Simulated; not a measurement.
# The substitutional impurity Cu_B in B (R-3m) at charge 0

How does the lattice of B (R-3m) respond to Cu_B at charge 0, and which states lie at the filling edge? The model is a cell of 96 host atoms with 1 B taken out and 1 Cu put in.

Main program and level: unnamed code; plane-wave PAW DFT, PBEsol; relaxation and single points of a defect supercell.

## 1. The starting structure

The cell holds 96 atoms: 95 B and 1 Cu. Its edges and angles: a = 10.057 Å, b = 10.057 Å, c = 10.057 Å, α = 58.0°, β = 58.0°, γ = 58.0°. It derives from B (space group R-3m). Nearest the centre at fractional (0.611, 0.611, 0.315): Cu80 at 0.00 Å, B58 at 1.77 Å, B35 at 1.77 Å, B74 at 1.79 Å, B29 at 1.79 Å, B52 at 1.79 Å, B81 at 1.99 Å, B79 at 1.99 Å.

The host's dielectric constants go in as inputs: (10.40, 10.40, 7.74) for the electrons alone, (10.57, 10.57, 7.78) with the ions, computed on the host (DFPT, PBEsol).

The cell's shortest repeat is 9.8 Å.

## 2. Relaxation, PBEsol

Random displacements of about 0.05 Å break the site symmetry at the start, so that the relaxation can reach a distorted minimum if there is one. Forces are taken at the zone centre alone.

The input, q0.relax/input.yaml:

```yaml
crystal:
  lattice:
    - [2.43825083, 1.40772477, 4.16655833]
    - [-2.43825083, 1.40772477, 4.16655833]
    - [0.0, -2.81544954, 4.16655833]
  atoms:
    - { symbol: B, position: [0.01061443, 0.65382878, 0.01061443] }
    - { symbol: B, position: [0.01061443, 0.01061443, 0.65382878] }
    - { symbol: B, position: [0.65382878, 0.01061443, 0.01061443] }
    - { symbol: B, position: [0.34617122, 0.98938557, 0.98938557] }
    - { symbol: B, position: [0.98938557, 0.34617122, 0.98938557] }
    - { symbol: B, position: [0.98938557, 0.98938557, 0.34617122] }
    - { symbol: B, position: [0.22158663, 0.62980954, 0.22158663] }
    - { symbol: B, position: [0.22158663, 0.22158663, 0.62980954] }
    - { symbol: B, position: [0.62980954, 0.22158663, 0.22158663] }
    - { symbol: B, position: [0.37019046, 0.77841337, 0.77841337] }
    - { symbol: B, position: [0.77841337, 0.37019046, 0.77841337] }
    - { symbol: B, position: [0.77841337, 0.77841337, 0.37019046] }
  supercell: [2, 2, 2]
  defects: [{ substitution: { at: 79, symbol: Cu } }]
basis:
  ecutwfc: 420
  xc_grid: 2
hamiltonian:
  xc: pbesol
kpoints:
  mp_grid: { grid: [1, 1, 1] }
scf:
  occupations: { method: fixed }
  max_iter: 100
output:
  forces: true
  charged_corrections: { epsilon: [10.4, 10.4, 7.74], static_epsilon: [10.57, 10.57, 7.78] }
relax:
  f_tol: 0.02
  max_steps: 80
  random_displacement: { amplitude: 0.05, seed: 9095 }
checkpoint:
  write: "../q0.relax.run"
  compress: false
  write_wavefunctions: true
  write_every: 100000
```

Launch:

```sh
$ dft run input.yaml --threads 4 --pin off --max-ram 6594MiB --backend cpu --events-out ev --progress --plain --runs-dir out
```

Numbers of over 12 decimals in the logs are rounded to 6 here.

The log of the run:

```text
[... repeated set-up lines and file paths are left out, and long positions are rounded to six places ...]
Engine: dft, aarch64-unknown-linux-gnu
Pseudopotentials: kind: paw
Pseudopotential: B, paw, valence charge 3, recommended cutoff 420 eV (normal), B.paw
Pseudopotential: Cu, paw, valence charge 19, recommended cutoff 420 eV (normal), Cu.paw
Functional definition: PBEsol
  exchange = pbesol_x
  correlation = pbesol_c
Crystal: 96 atoms, lattice volume = 686.459 Å³
Basis set: ecut = 420 eV, 13449 PW (Γ), exchange–correlation on 144×144×144 points (8 copies of the dense FFT grid, shifted against one another)
Bands: 248, of which v1, the nominal top of the filled ones, is band 152 counted from 1 (151 counted from 0)
Symmetry: 1 space group operations
k-points: 1
Non-local potential: B, projectors of the file, l = 0: 2, l = 1: 2, l = 2: 1
Non-local potential: Cu, projectors of the file, l = 0: 3, l = 1: 2, l = 2: 3, l = 3: 1
PAW form: soft (Blöchl's): semilocal exchange-correlation on the pseudo side does not see the compensation charge
PAW frozen core: B, regenerated for the run's functional, and the local potential with it (the file was generated under x = pbe(κ = 0.804, μ = 0.219515), c = pbe(β = 0.066725))
PAW frozen core: Cu, regenerated for the run's functional, and the local potential with it (the file was generated under x = pbe(κ = 0.804, μ = 0.219515), c = pbe(β = 0.066725))
PAW one-centre angular grid: B, 110 points (default); XC on 64 Gauss nodes
PAW one-centre angular grid: Cu, 590 points (default); XC on 64 Gauss nodes
Initial density: superposition of atomic densities (neutral atoms: chi_scale 0, normalization atom), corrected by the library's trained network
Initial wavefunctions: pseudopotential atomic-orbital guess
Functional: x = pbesol(κ = 0.804, μ = 0.123457), c = pbesol(β = 0.046)
SCF iter   1: F=—  HF=-21084.059653 eV  |F-HF|=—  |Δ(HF+E_count)|=         —  Δρ=1.02e-2  dr2=1.43e0  ethr=1.77e-3  ⟨swp⟩=5.0  Hψ=1003  notcnv=0  defer=93
preconditioner: auto → Resta (q_TF=auto, 2.382 Å⁻¹)  ε∞=4.8  [insulator: Δε(μ)=0.559 eV  Ē_g=12.478 eV  n_scr=168 (ndim 8)  ℏωp=24.4 eV  f_vac=0.000  ε∞_Penn≈4.8]
SCF iter   2: F=—  HF=-21083.853276 eV  |F-HF|=—  |Δ(HF+E_count)|=   2.06e-1  Δρ=9.51e-3  dr2=3.89e-1  ethr=4.71e-4  ⟨swp⟩=2.0  Hψ=409  notcnv=0  defer=93
SCF iter   3: F=—  HF=-21083.815807 eV  |F-HF|=—  |Δ(HF+E_count)|=   3.75e-2  Δρ=7.74e-3  dr2=3.68e-1  ethr=1.28e-4  ⟨swp⟩=3.0  Hψ=410  notcnv=0  defer=93
SCF iter   4: F=—  HF=-21083.750767 eV  |F-HF|=—  |Δ(HF+E_count)|=   6.50e-2  Δρ=1.52e-3  dr2=1.31e-2  ethr=1.21e-4  ⟨swp⟩=2.0  Hψ=410  notcnv=0  defer=94
SCF iter   5: F=—  HF=-21083.748012 eV  |F-HF|=—  |Δ(HF+E_count)|=   2.76e-3  Δρ=3.04e-4  dr2=5.87e-4  ethr=4.32e-6  ⟨swp⟩=2.0  Hψ=256  notcnv=0  defer=94
SCF iter   6: F=—  HF=-21083.748287 eV  |F-HF|=—  |Δ(HF+E_count)|=   2.75e-4  Δρ=1.44e-4  dr2=1.25e-4  ethr=1.93e-7  ⟨swp⟩=2.0  Hψ=311  notcnv=0  defer=88
SCF iter   7: F=-21083.748272 eV  HF=-21083.748272 eV  |F-HF|=1.79e-7  |Δ(HF+E_count)|=   1.53e-5  Δρ=3.86e-5  dr2=7.72e-6  ethr=3.29e-9  ⟨swp⟩=3.0  Hψ=793  notcnv=0
SCF 1 converged in 7 iterations: F = -21083.748272 eV  dr2 = 7.72e-6
  greatest PAW one-centre occupation: 1.000 electrons in one spin orbital (limit 2), on the Cu atom at site 79 (counted from 0), in its partial waves of l = 0
relax step   1: F+E_penalty+E_count = -21083.74827188 eV  Δ(F+E_penalty+E_count) = +0.000e0 eV  max|allowed force component| = 7.917e0 eV/Å  Δτ_max = 0.0000 Å  (7 SCF iters, dr2 threshold 1.00e-5 eV, accepted)
[... the SCF cycles and remarks between the steps are left out from here to the last step ...]
relax step   2: F+E_penalty+E_count = -21086.70108778 eV  Δ(F+E_penalty+E_count) = -2.953e0 eV  max|allowed force component| = 5.203e0 eV/Å  Δτ_max = 0.0800 Å  (7 SCF iters, dr2 threshold 1.00e-4 eV, accepted)
relax step   3: F+E_penalty+E_count = -21088.10569418 eV  Δ(F+E_penalty+E_count) = -1.405e0 eV  max|allowed force component| = 8.208e-1 eV/Å  Δτ_max = 0.2000 Å  (6 SCF iters, dr2 threshold 1.00e-4 eV, accepted)
relax step   4: F+E_penalty+E_count = -21088.42256065 eV  Δ(F+E_penalty+E_count) = -3.169e-1 eV  max|allowed force component| = 3.079e-1 eV/Å  Δτ_max = 0.0668 Å  (6 SCF iters, dr2 threshold 4.21e-5 eV, accepted)
relax step   5: F+E_penalty+E_count = -21088.45144068 eV  Δ(F+E_penalty+E_count) = -2.888e-2 eV  max|allowed force component| = 1.534e-1 eV/Å  Δτ_max = 0.0148 Å  (6 SCF iters, dr2 threshold 5.93e-6 eV, accepted)
relax step   6: F+E_penalty+E_count = -21088.44704727 eV  Δ(F+E_penalty+E_count) = +4.393e-3 eV  max|allowed force component| = 2.867e-1 eV/Å  Δτ_max = 0.0288 Å  (6 SCF iters, dr2 threshold 3.31e-6 eV, rejected (line search))
relax step   7: F+E_penalty+E_count = -21088.45705189 eV  Δ(F+E_penalty+E_count) = -5.611e-3 eV  max|allowed force component| = 6.719e-2 eV/Å  Δτ_max = 0.0142 Å  (7 SCF iters, accepted)
relax step   8: F+E_penalty+E_count = -21088.45836538 eV  Δ(F+E_penalty+E_count) = -1.313e-3 eV  max|allowed force component| = 2.034e-2 eV/Å  Δτ_max = 0.0117 Å  (5 SCF iters, dr2 threshold 8.66e-7 eV, accepted)
SCF iter   1: F=—  HF=-21088.458207 eV  |F-HF|=—  |Δ(HF+E_count)|=         —  Δρ=1.63e-4  dr2=1.66e-4  ethr=3.72e-7  ⟨swp⟩=4.0  Hψ=461  notcnv=0  defer=94
SCF iter   2: F=—  HF=-21088.458153 eV  |F-HF|=—  |Δ(HF+E_count)|=   5.46e-5  Δρ=7.78e-5  dr2=2.42e-5  ethr=5.46e-8  ⟨swp⟩=2.0  Hψ=405  notcnv=0  defer=88
SCF iter   3: F=—  HF=-21088.458498 eV  |F-HF|=—  |Δ(HF+E_count)|=   3.45e-4  Δρ=3.95e-5  dr2=7.13e-6  ethr=7.97e-9  ⟨swp⟩=2.0  Hψ=312  notcnv=0  defer=88
SCF iter   4: F=—  HF=-21088.458498 eV  |F-HF|=—  |Δ(HF+E_count)|=   2.77e-7  Δρ=4.42e-5  dr2=9.72e-6  ethr=2.34e-9  ⟨swp⟩=2.0  Hψ=312  notcnv=0  defer=88
SCF iter   5: F=—  HF=-21088.458497 eV  |F-HF|=—  |Δ(HF+E_count)|=   1.29e-6  Δρ=1.94e-5  dr2=1.86e-6  ethr=2.34e-9  ⟨swp⟩=2.0  Hψ=311  notcnv=0  defer=88
SCF iter   6: F=-21088.458497 eV  HF=-21088.458497 eV  |F-HF|=1.09e-7  |Δ(HF+E_count)|=   2.73e-7  Δρ=4.27e-6  dr2=9.48e-8  ethr=3.29e-11  ⟨swp⟩=3.0  Hψ=803  notcnv=0
SCF 9 converged in 6 iterations: F = -21088.458497 eV  dr2 = 9.48e-8
relax step   9: F+E_penalty+E_count = -21088.45849680 eV  Δ(F+E_penalty+E_count) = -1.314e-4 eV  max|allowed force component| = 8.973e-3 eV/Å  Δτ_max = 0.0025 Å  (6 SCF iters, accepted)
NSCF: frozen V_eff on 1 k-points
the band table was solved once a step of the walk had ended and its energy, with any forces and stress, was formed, with the checks that follow a solve (1362 applications of the Hamiltonian). They found nothing against the state; [...]
SCF converged after 6 iterations
Free energy (F): -21088.458497 eV
Harris-Foulkes:  -21088.458497 eV  (|F-HF|=1.09e-7)
Internal energy: -21088.458497 eV  (E = F + TS)
E sigma→0 (E₀):  -21088.458497 eV
Fermi energy:    9.705015 eV
--- Per-component energies (eV) ---
  E_band       = 300.969006
  E_kinetic    = 5062.701585
  E_local      = -9751.244236  (includes V_loc(G=0)·N_el)
  E_nonlocal   = 1465.834260
  E_hartree    = 4001.703293
  E_xc         = -3166.339053
  E_vxc        = -3784.586007  (∫ρ·V_xc dr)
  E_paw        = -8791.556407  (= ΣΔE_a)
  E_vpaw       = -695.175868  (= ΣTr[D̂ρ^β])
  E_aug_tail   = -0.000005  (compensation charges beyond the density's cutoff)
  E_ewald      = -9911.161676
  E_core_change = 1.603741  (= ΣΔE_core)
  E_smearing   = -0.000000  (= −TS)
  E_closure    = -0.000000  (closes the sum)
  Σ components = -21088.458497   (vs F -21088.458497, Δ=0.00e0)
--- Forces (eV/Å), atoms counted from 1 ---
  atom   1  B     -0.00007147     0.00252673    -0.00063041
  atom   2  B      0.00037613    -0.00009900    -0.00174143
  [... 26 atoms left out ...]
  atom  29  B     -0.00316257    -0.00134305     0.00829656
  [... 5 atoms left out ...]
  atom  35  B      0.00129941    -0.00031714    -0.00153000
  atom  36  B     -0.00084365    -0.00328635     0.00003707
  [... 15 atoms left out ...]
  atom  52  B      0.00169040    -0.00081727     0.00411541
  [... 5 atoms left out ...]
  atom  58  B     -0.00404448     0.00032840    -0.00064552
  [... 1 atom left out ...]
  atom  60  B      0.00114644    -0.00138661    -0.00131342
  [... 13 atoms left out ...]
  atom  74  B      0.00057206     0.00429071    -0.00263094
  [... 4 atoms left out ...]
  atom  79  B      0.00589215     0.00399028    -0.00777837
  atom  80  Cu    -0.00331093    -0.00499322     0.00759915
  atom  81  B     -0.00160096     0.00343211    -0.00897398
  [... 15 atoms left out ...]
  max |Σ_I F_I| component: 8.39e-5 eV/Å
--- Band table (eV) ---
  k-point 0: bands = ["-103.8999", "-61.6064", "-61.4749", "-61.1770", [... 240 left out ...] "18.9004", "18.9875", "19.0201", "19.0390"]
--- Relaxed structure (9 steps of the walk, 8 accepted, 0 SCFs on fresh bases) ---
  F+E_penalty+E_count = -21088.45849680 eV   max|allowed force component| = 8.973e-3 eV/Å
  atoms:
    - { symbol: B, position: [0.002949, 0.328508, 0.006333] }
    - { symbol: B, position: [0.005277, 0.006804, 0.324483] }
    [... 26 atoms left out ...]
    - { symbol: B, position: [0.483553, 0.668645, 0.517423] }
    [... 5 atoms left out ...]
    - { symbol: B, position: [0.378977, 0.685269, 0.395485] }
    - { symbol: B, position: [0.398391, 0.878581, 0.187257] }
    [... 15 atoms left out ...]
    - { symbol: B, position: [0.667153, 0.485003, 0.517490] }
    [... 5 atoms left out ...]
    - { symbol: B, position: [0.683807, 0.380335, 0.395548] }
    [... 1 atom left out ...]
    - { symbol: B, position: [0.876995, 0.399983, 0.187280] }
    [... 13 atoms left out ...]
    - { symbol: B, position: [0.498056, 0.499532, 0.333211] }
    [... 4 atoms left out ...]
    - { symbol: B, position: [0.625528, 0.820434, 0.091920] }
    - { symbol: Cu, position: [0.629206, 0.630476, 0.297530] }
    - { symbol: B, position: [0.818890, 0.627183, 0.091817] }
    [... 15 atoms left out ...]
```

The job ended after 30 s (4 threads of Arm Neoverse V2, shared host; peak memory 0.94 GiB; 1.9 min of CPU time).

The steps of the relaxation:

| step | energy less that of the first step (eV) | largest force component (eV/Å) |
| --- | --- | --- |
| 1 | 0.0000 | 7.9171 |
| 2 | -2.9528 | 5.2026 |
| 3 | -4.3574 | 0.8208 |
| 4 | -4.6743 | 0.3079 |
| 5 | -4.7032 | 0.1534 |
| 6 | -4.6988 | 0.2867 |
| 7 | -4.7088 | 0.0672 |
| 8 | -4.7101 | 0.0203 |
| 9 | -4.7102 | 0.0090 |

Relaxation step 6 was tried and not accepted.

The atoms that moved most (Å, from the sites as typed, ahead of the random displacement, the mean shift of all atoms taken out):

```
atom      dx      dy      dz  length
Cu80   0.001   0.204   0.173   0.268
 B52   0.026  -0.173   0.061   0.185
 B29  -0.025  -0.173   0.060   0.185
 B81  -0.053   0.163   0.012   0.172
 B79   0.052   0.162   0.012   0.171
 B18   0.000  -0.109  -0.022   0.112
 B60  -0.105  -0.017   0.007   0.106
 B36   0.104  -0.017   0.007   0.106
```

The largest force component ends at 0.0090 eV/Å, within the tolerance of 0.02 eV/Å. The energy fell by 4.71 eV, counted from the randomly displaced start.

Neighbours of Cu80 at the end:

```
atom  distance (Å)
 B81         1.935
 B79         1.936
 B52         2.013
 B29         2.014
 B58         2.021
 B35         2.021
 B74         2.107
 B60         2.547
 B36         2.550
```

(Continued in part 2 of 2.)

[Logs are printed without paths, hosts, clocks, repeated set-up lines and the standing remarks that a program may print on its own settings, such as how far it seeks lower states.]

[Hosts, paths, dates, database ids (printed as entryN), source tags and the programs' standing remarks are cut or masked in the printed files.]

[A defect's name tells the site on which it was built; relaxed atoms can leave that site.]

[For some hosts the program warned that the k-mesh of the response run may be too coarse for force constants and the static dielectric constant; such warnings are not shown here.]
